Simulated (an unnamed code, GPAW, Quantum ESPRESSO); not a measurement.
# Bands by layer and vacuum level of monolayer Ta2CS2, part 4 of 8

How far below the vacuum do the levels of monolayer Ta2CS2 lie, and where along the normal do they sit? Spin–orbit coupling is left out of the bands unless a step names it.

unnamed code, Quantum ESPRESSO 7.5 and GPAW 26.7.0; DFT, LDA, plane-wave PAW, default files, scalar-relativistic (the session's first sound run).

So far, work function, upper face (eV): step 3 (relaxation) 5.54; step 4 (layer-resolved bands, DOS and potential) 5.54.

**5. Quantum ESPRESSO: self-consistent run**

This step: DFT, LDA, plane waves, ultrasoft GBRV pseudopotentials, scalar-relativistic (Quantum ESPRESSO 7.5).

The main run's cell is run in Quantum ESPRESSO, with other potentials, to see which digits hang on the program.

Input file scf.in:

```
&control
  calculation = 'scf'
  prefix = 'pes'
  outdir = './tmp'
  pseudo_dir = './pp'
  tprnfor = .true.
/
&system
  ibrav = 0
  nat = 5
  ntyp = 3
  ecutwfc = 40.0
  ecutrho = 200.0
  occupations = 'smearing'
  nbnd = 29
  smearing = 'fd'
  degauss = 0.00367
/
&electrons
  conv_thr = 3e-08
  mixing_beta = 0.3
  electron_maxstep = 120
  mixing_mode = 'local-TF'
/
ATOMIC_SPECIES
S 32.0600 s_lda_v1.4.uspp.F.UPF
Ta 180.9479 ta_lda_v1.uspp.F.UPF
C 12.0110 c_lda_v1.2.uspp.F.UPF
CELL_PARAMETERS angstrom
 3.196971405 -0.000000000 -0.000000000
 -1.598485703 2.768658452 -0.000000000
 -0.000000000 -0.000000000 20.574468979
ATOMIC_POSITIONS crystal
S 0.666666667 0.333333333 0.635632637
Ta 0.333333333 0.666666667 0.556960625
C 0.000000000 -0.000000000 0.500000000
Ta 0.666666667 0.333333333 0.443039375
S 0.333333333 0.666666667 0.364367363
K_POINTS automatic
12 12 1 0 0 0
```

Command:

```bash
$ OMP_NUM_THREADS=1 mpirun -n 4 pw.x -nk 4 -in scf.in > scf.out
```

Output:

```text
Program PWSCF v.7.5 starts

     This program is part of the open-source Quantum ESPRESSO suite
     for quantum simulation of materials; please cite
         "P. Giannozzi et al., J. Phys.:Condens. Matter 21 395502 (2009);
         "P. Giannozzi et al., J. Phys.:Condens. Matter 29 465901 (2017);
         "P. Giannozzi et al., J. Chem. Phys. 152 154105 (2020);
          URL
     in publications or presentations arising from this work. More details at

     Parallel version (MPI & OpenMP), running on       4 processor cores
     Number of MPI processes:                 4
     Threads/MPI process:                     1

     MPI processes distributed on     1 nodes
     19441 MiB available memory on the printing compute node when the environment starts

     Current dimensions of program PWSCF are:
     Max number of different atomic species (ntypx) = 10
     Max number of k-points (npk) =  40000
     Max angular momentum in pseudopotentials (lmaxx) =  4
     Message from routine setup:
     using ibrav=0 with symmetry is DISCOURAGED, use correct ibrav instead

     K-points division:     npool     =       4
     Subspace diagonalization in iterative solution of the eigenvalue problem:
     a serial algorithm will be used

     G-vector sticks info
     --------------------
     sticks:   dense  smooth     PW     G-vecs:    dense   smooth      PW
     Sum         499     397    121                58813    41809    7167

     Using Slab Decomposition

     bravais-lattice index     =            0
     lattice parameter (alat)  =       6.0414  a.u.
     unit-cell volume          =    1228.9476 (a.u.)^3
     number of atoms/cell      =            5
     number of atomic types    =            3
     number of electrons       =        42.00
     number of Kohn-Sham states=           29
     kinetic-energy cutoff     =      40.0000  Ry
     charge density cutoff     =     200.0000  Ry
     scf convergence threshold =      3.0E-08
     mixing beta               =       0.3000
     number of iterations used =            8  local-TF  mixing
     Exchange-correlation= SLA  PZ   NOGX NOGC
                           (   1   1   0   0   0   0   0)

     celldm(1)=   6.041400  celldm(2)=   0.000000  celldm(3)=   0.000000
     celldm(4)=   0.000000  celldm(5)=   0.000000  celldm(6)=   0.000000

     crystal axes: (cart. coord. in units of alat)
               a(1) = (   1.000000  -0.000000  -0.000000 )
               a(2) = (  -0.500000   0.866025  -0.000000 )
               a(3) = (  -0.000000  -0.000000   6.435612 )

     reciprocal axes: (cart. coord. in units 2 pi/alat)
               b(1) = (  1.000000  0.577350  0.000000 )
               b(2) = (  0.000000  1.154701  0.000000 )
               b(3) = (  0.000000  0.000000  0.155385 )

     PseudoPot. # 1 for S  read from file:
     ./pp/s_lda_v1.4.uspp.F.UPF
     Pseudo is Ultrasoft + core correction, Zval =  6.0
     Generated by new atomic code, or converted to UPF format
     Using radial grid of  907 points,  6 beta functions with:
                l(1) =   0
                l(2) =   0
                l(3) =   1
                l(4) =   1
                l(5) =   2
                l(6) =   2
     Q(r) pseudized with  8 coefficients,  rinner =    1.300   1.300   1.300
                                                       1.300   1.300

     PseudoPot. # 2 for Ta read from file:
     ./pp/ta_lda_v1.uspp.F.UPF
     Pseudo is Ultrasoft + core correction, Zval = 13.0
     Generated by new atomic code, or converted to UPF format
     Using radial grid of  921 points,  7 beta functions with:
                l(1) =   0
                l(2) =   0
                l(3) =   1
                l(4) =   1
                l(5) =   2
                l(6) =   2
                l(7) =   3
     Q(r) pseudized with  6 coefficients,  rinner =    1.300   1.300   1.300
                                                       1.300   1.300   1.300
                                                       1.300

     PseudoPot. # 3 for C  read from file:
     ./pp/c_lda_v1.2.uspp.F.UPF
     Pseudo is Ultrasoft + core correction, Zval =  4.0
     Generated by new atomic code, or converted to UPF format
     Using radial grid of  721 points,  4 beta functions with:
                l(1) =   0
                l(2) =   0
                l(3) =   1
                l(4) =   1
     Q(r) pseudized with  8 coefficients,  rinner =    1.100   1.100   1.100

     atomic species   valence    mass     pseudopotential
     S                 6.00    32.06000     S ( 1.00)
     Ta               13.00   180.94790     Ta( 1.00)
     C                 4.00    12.01100     C ( 1.00)

     12 Sym. Ops., with inversion, found

   Cartesian axes

     site n.     atom                  positions (alat units)
         1        S      tau(   1) = (   0.5000000   0.2886751   4.0906853  )
         2        Ta     tau(   2) = (  -0.0000000   0.5773503   3.5843827  )
         3        C      tau(   3) = (   0.0000000  -0.0000000   3.2178062  )
         4        Ta     tau(   4) = (   0.5000000   0.2886751   2.8512297  )
         5        S      tau(   5) = (  -0.0000000   0.5773503   2.3449271  )

     number of k points=    19  Fermi-Dirac smearing, width (Ry)=  0.0037
                       cart. coord. in units 2pi/alat
        k(    1) = (   0.0000000   0.0000000   0.0000000), wk =   0.0138889
        k(    2) = (   0.0000000   0.0962250   0.0000000), wk =   0.0833333
        k(    3) = (   0.0000000   0.1924501   0.0000000), wk =   0.0833333
        k(    4) = (   0.0000000   0.2886751   0.0000000), wk =   0.0833333
        k(    5) = (   0.0000000   0.3849002   0.0000000), wk =   0.0833333
        k(    6) = (   0.0000000   0.4811252   0.0000000), wk =   0.0833333
        k(    7) = (   0.0000000  -0.5773503   0.0000000), wk =   0.0416667
        k(    8) = (   0.0833333   0.1443376   0.0000000), wk =   0.0833333
        k(    9) = (   0.0833333   0.2405626   0.0000000), wk =   0.1666667
        k(   10) = (   0.0833333   0.3367877   0.0000000), wk =   0.1666667
        k(   11) = (   0.0833333   0.4330127   0.0000000), wk =   0.1666667
        k(   12) = (   0.0833333   0.5292377   0.0000000), wk =   0.1666667
        k(   13) = (   0.1666667   0.2886751   0.0000000), wk =   0.0833333
        k(   14) = (   0.1666667   0.3849002   0.0000000), wk =   0.1666667
        k(   15) = (   0.1666667   0.4811252   0.0000000), wk =   0.1666667
        k(   16) = (   0.1666667   0.5773503   0.0000000), wk =   0.0833333
        k(   17) = (   0.2500000   0.4330127   0.0000000), wk =   0.0833333
[...]
estimated scf accuracy    <       0.00017218 Ry

     iteration # 11     ecut=    40.00 Ry     beta= 0.30
     Davidson diagonalization with overlap
     ethr =  4.10E-07,  avg # of iterations =  5.4

     negative rho (up, down):  1.905E-01 0.000E+00

     total energy              =    -343.91020914 Ry
     estimated scf accuracy    <       0.00011526 Ry

     iteration # 12     ecut=    40.00 Ry     beta= 0.30
     Davidson diagonalization with overlap
     ethr =  2.74E-07,  avg # of iterations =  1.9

     negative rho (up, down):  1.897E-01 0.000E+00

     total energy              =    -343.91022682 Ry
     estimated scf accuracy    <       0.00002901 Ry

     iteration # 13     ecut=    40.00 Ry     beta= 0.30
     Davidson diagonalization with overlap
     ethr =  6.91E-08,  avg # of iterations =  5.9

     negative rho (up, down):  1.898E-01 0.000E+00

     total energy              =    -343.91023505 Ry
     estimated scf accuracy    <       0.00001142 Ry

     iteration # 14     ecut=    40.00 Ry     beta= 0.30
     Davidson diagonalization with overlap
     ethr =  2.72E-08,  avg # of iterations =  2.1

     negative rho (up, down):  1.897E-01 0.000E+00

     total energy              =    -343.91023712 Ry
     estimated scf accuracy    <       0.00000022 Ry

     iteration # 15     ecut=    40.00 Ry     beta= 0.30
     Davidson diagonalization with overlap
     ethr =  5.36E-10,  avg # of iterations =  4.5

     negative rho (up, down):  1.897E-01 0.000E+00

     total energy              =    -343.91023723 Ry
     estimated scf accuracy    <       0.00000008 Ry

     iteration # 16     ecut=    40.00 Ry     beta= 0.30
     Davidson diagonalization with overlap
     ethr =  1.94E-10,  avg # of iterations =  2.5

     negative rho (up, down):  1.897E-01 0.000E+00

     End of self-consistent calculation

          k = 0.0000 0.0000 0.0000 (  5167 PWs)   bands (ev):

   -66.0468 -65.9988 -32.9120 -32.4430 -32.4430 -32.3682 -32.3600 -32.3600
   -12.4394 -11.7223  -9.5366  -5.1901  -2.7405  -2.7405  -1.7357   0.0644
     0.2106   0.2106   1.6499   1.6499   2.1257   2.3022   2.3022   4.2713
     4.2713   4.5434   5.6392   5.6392   6.8788

          k = 0.0000 0.0962 0.0000 (  5197 PWs)   bands (ev):

   -66.0444 -65.9978 -32.9025 -32.4928 -32.4551 -32.3898 -32.3634 -32.3544
   -12.3007 -11.6379  -9.5379  -5.0202  -3.0569  -2.6707  -1.4188  -0.6260
     0.2472   0.4076   0.9877   1.1862   1.8285   2.6654   2.7675   4.2359
     4.4633   4.9196   5.4927   5.6759   7.1464

          k = 0.0000 0.1925 0.0000 (  5221 PWs)   bands (ev):

   -66.0376 -65.9952 -32.8793 -32.6002 -32.4862 -32.4645 -32.3741 -32.3454
   -11.9111 -11.4027  -9.5453  -4.5552  -3.4481  -2.5107  -1.5656  -1.1045
    -0.3342   0.1842   0.4859   0.8000   1.2749   2.9676   3.1823   4.2906
     4.9680   5.0908   5.7030   6.2308   7.7087

          k = 0.0000 0.2887 0.0000 (  5225 PWs)   bands (ev):

   -66.0278 -65.9920 -32.8636 -32.7286 -32.5458 -32.5259 -32.3910 -32.3503
   -11.3545 -11.0733  -9.5392  -4.1303  -3.4468  -2.3941  -2.3424  -1.8064
    -0.8546  -0.0273   0.1914   0.6314   0.7581   3.3784   3.6314   4.2345
     5.1526   5.5961   5.9601   7.3492   7.9709

          k = 0.0000 0.3849 0.0000 (  5260 PWs)   bands (ev):

   -66.0173 -65.9896 -32.9012 -32.8333 -32.5812 -32.5636 -32.4093 -32.3674
   -10.8087 -10.7386  -9.4081  -4.4224  -3.1138  -2.6750  -2.4181  -2.3892
    -1.4209  -0.0958   0.0320   0.1429   0.7775   4.0329   4.0631   4.2965
     5.6030   5.6460   6.5664   7.8719   8.5508

          k = 0.0000 0.4811 0.0000 (  5266 PWs)   bands (ev):

   -66.0086 -65.9888 -32.9736 -32.8917 -32.5903 -32.5655 -32.4234 -32.3910
[...]
5.7751   6.1065   6.9226   7.8123   8.2747

          k = 0.0000-0.5774 0.0000 (  5236 PWs)   bands (ev):

[...]
5.8614   6.2195   7.0335   7.3980   8.0256

          k = 0.0833 0.1443 0.0000 (  5214 PWs)   bands (ev):

[...]
4.7381   5.1416   5.5343   5.9707   7.5515

          k = 0.0833 0.2406 0.0000 (  5230 PWs)   bands (ev):

[...]
5.1753   5.2729   5.5994   6.9438   8.1016

          k = 0.0833 0.3368 0.0000 (  5226 PWs)   bands (ev):

[...]
5.2682   5.7338   6.1828   7.6300   8.2861

          k = 0.0833 0.4330 0.0000 (  5250 PWs)   bands (ev):

[...]
5.5595   6.0427   6.5758   8.0027   8.5698

          k = 0.0833 0.5292 0.0000 (  5246 PWs)   bands (ev):

[...]
5.9675   6.2202   6.6896   7.6519   8.3101

          k = 0.1667 0.2887 0.0000 (  5236 PWs)   bands (ev):

[...]
5.3553   5.7452   5.8270   7.3047   8.3628

          k = 0.1667 0.3849 0.0000 (  5245 PWs)   bands (ev):

[...]
5.6142   6.0983   6.4304   7.5030   8.4381

          k = 0.1667 0.4811 0.0000 (  5275 PWs)   bands (ev):

[...]
5.7654   6.3244   6.5519   8.0381   8.3548

          k = 0.1667 0.5774 0.0000 (  5272 PWs)   bands (ev):

[...]
6.0801   6.1379   6.6407   7.9483   8.1546

          k = 0.2500 0.4330 0.0000 (  5284 PWs)   bands (ev):

[...]
-10.2781 -10.2604  -9.2438  -4.2706  -3.4739  -2.8155  -2.6383  -2.0039
    -1.4533  -1.4307  -1.0115  -0.5221   2.4187   2.6213   4.8028   5.3504
     5.5400   6.3772   7.3057   7.3936   8.4516

          k = 0.2500 0.5292 0.0000 (  5300 PWs)   bands (ev):

   -65.9988 -65.9905 -32.9104 -32.8525 -32.7661 -32.5995 -32.4677 -32.4071
   -10.1384 -10.0767  -9.0746  -4.4093  -3.5894  -2.8586  -2.7346  -1.8480
    -1.7181  -1.4074  -1.1218  -0.8081   2.3585   3.4022   4.4744   5.1260
     5.5935   6.1005   7.5001   7.8803   8.4273

          k = 0.3333 0.5774 0.0000 (  5298 PWs)   bands (ev):

   -65.9937 -65.9937 -32.8587 -32.8375 -32.8375 -32.6318 -32.4361 -32.4361
   -10.0208 -10.0208  -9.0848  -3.8945  -3.8945  -3.0272  -2.9660  -1.7898
    -1.5090  -1.5090  -1.1489  -1.1489   3.2854   3.3371   3.3371   5.5730
     5.6004   5.6004   7.7310   8.4075   8.5760

     the Fermi energy is     2.3876 ev

!    total energy              =    -343.91023724 Ry
     estimated scf accuracy    <       0.00000001 Ry
     smearing contrib. (-TS)   =      -0.00107720 Ry
     internal energy E=F+TS    =    -343.90916005 Ry

     The total energy is F=E-TS. E is the sum of the following terms:
     one-electron contribution =   -2217.08289977 Ry
     hartree contribution      =    1110.55791650 Ry
     xc contribution           =    -104.85888338 Ry
     ewald contribution        =     867.47470660 Ry

     convergence has been achieved in  16 iterations

     negative rho (up, down):  1.897E-01 0.000E+00

     Forces acting on atoms (cartesian axes, Ry/au):

     atom    1 type  1   force =     0.00000000    0.00000000    0.00606787
     atom    2 type  2   force =    -0.00000000   -0.00000000    0.00385479
     atom    3 type  3   force =     0.00000000    0.00000000    0.00000000
     atom    4 type  2   force =    -0.00000000   -0.00000000   -0.00385479
     atom    5 type  1   force =     0.00000000    0.00000000   -0.00606787

     Total force =     0.010166     Total SCF correction =     0.000558

     XML data file, charge density, pseudopotentials, collected wavefunctions

     Called by init_run:

     Called by electrons:

     Called by c_bands:

     Called by *egterg:

     Called by h_psi:

     General routines

     Parallel routines

=------------------------------------------------------------------------------=
   JOB DONE.
=------------------------------------------------------------------------------=
```

This step gave:

```yaml
free_energy: -4679.1371 eV
fermi_energy: 2.388 eV
```

**6. Quantum ESPRESSO: planar potential**

pp.x writes the bare plus Hartree potential and average.x takes its planar mean, whose flat part in the vacuum is the vacuum level.

Input file pp.in:

```
&inputpp
  prefix = 'pes'
  outdir = './tmp'
  filplot = 'v.dat'
  plot_num = 11
/
```

Input file average.in:

```
1
v.dat
1.0
400
3
3.779
```

Command:

```bash
$ OMP_NUM_THREADS=1 pp.x -in pp.in > pp.out
$ OMP_NUM_THREADS=1 average.x < average.in > average.out
```

Output:

```text
[banner, memory and clock lines left out]
Program POST-PROC v.7.5 starts

          URL

     ./tmp/pes.save/

     IMPORTANT: XC functional enforced from input :
     Exchange-correlation= PZ
                           (   1   1   0   0   0   0   0)
     Any further DFT definition will be discarded
     Please, verify this is what you really want

     G-vector sticks info

     negative rho (up, down):  1.897E-01 0.000E+00

     Calling punch_plot, plot_num =  11
     Writing data to file  v.dat
     Message from routine chdens:
     namelist plot not found or invalid, exiting
```

This step gave:

```
work function, upper face : 5.545 eV
work function, lower face : 5.545 eV
```

From the Fermi level. The planar mean, electrostatic potential by z:

```
z (Å)  planar mean, electrostatic potential (eV)
    0                                       5.54
    1                                       5.54
    2                                       5.54
    3                                       5.54
    4                                       5.54
    5                                       5.53
    6                                       5.11
    7                                      -4.41
    8                                      -7.60
    9                                      -7.63
   10                                      -9.87
   11                                      -8.04
   12                                      -6.95
   13                                      -13.6
   14                                       2.80
   15                                       5.43
   16                                       5.54
   17                                       5.54
   18                                       5.54
   19                                       5.54
   20                                       5.54
```

(Part 4 of 8 ends here.)

[Logs are printed without paths, hosts, clocks, repeated set-up lines and the standing remarks that a program may print on its own settings, such as how far it seeks lower states.]

[Hosts, paths, dates, database ids (printed as entryN), source tags and the programs' standing remarks are cut or masked in the printed files.]

[Maps of the electrostatic potential energy from the unnamed code leave out the sawtooth potential of an applied field or a dipole correction, so their vacuum need not be flat; work functions include it.]
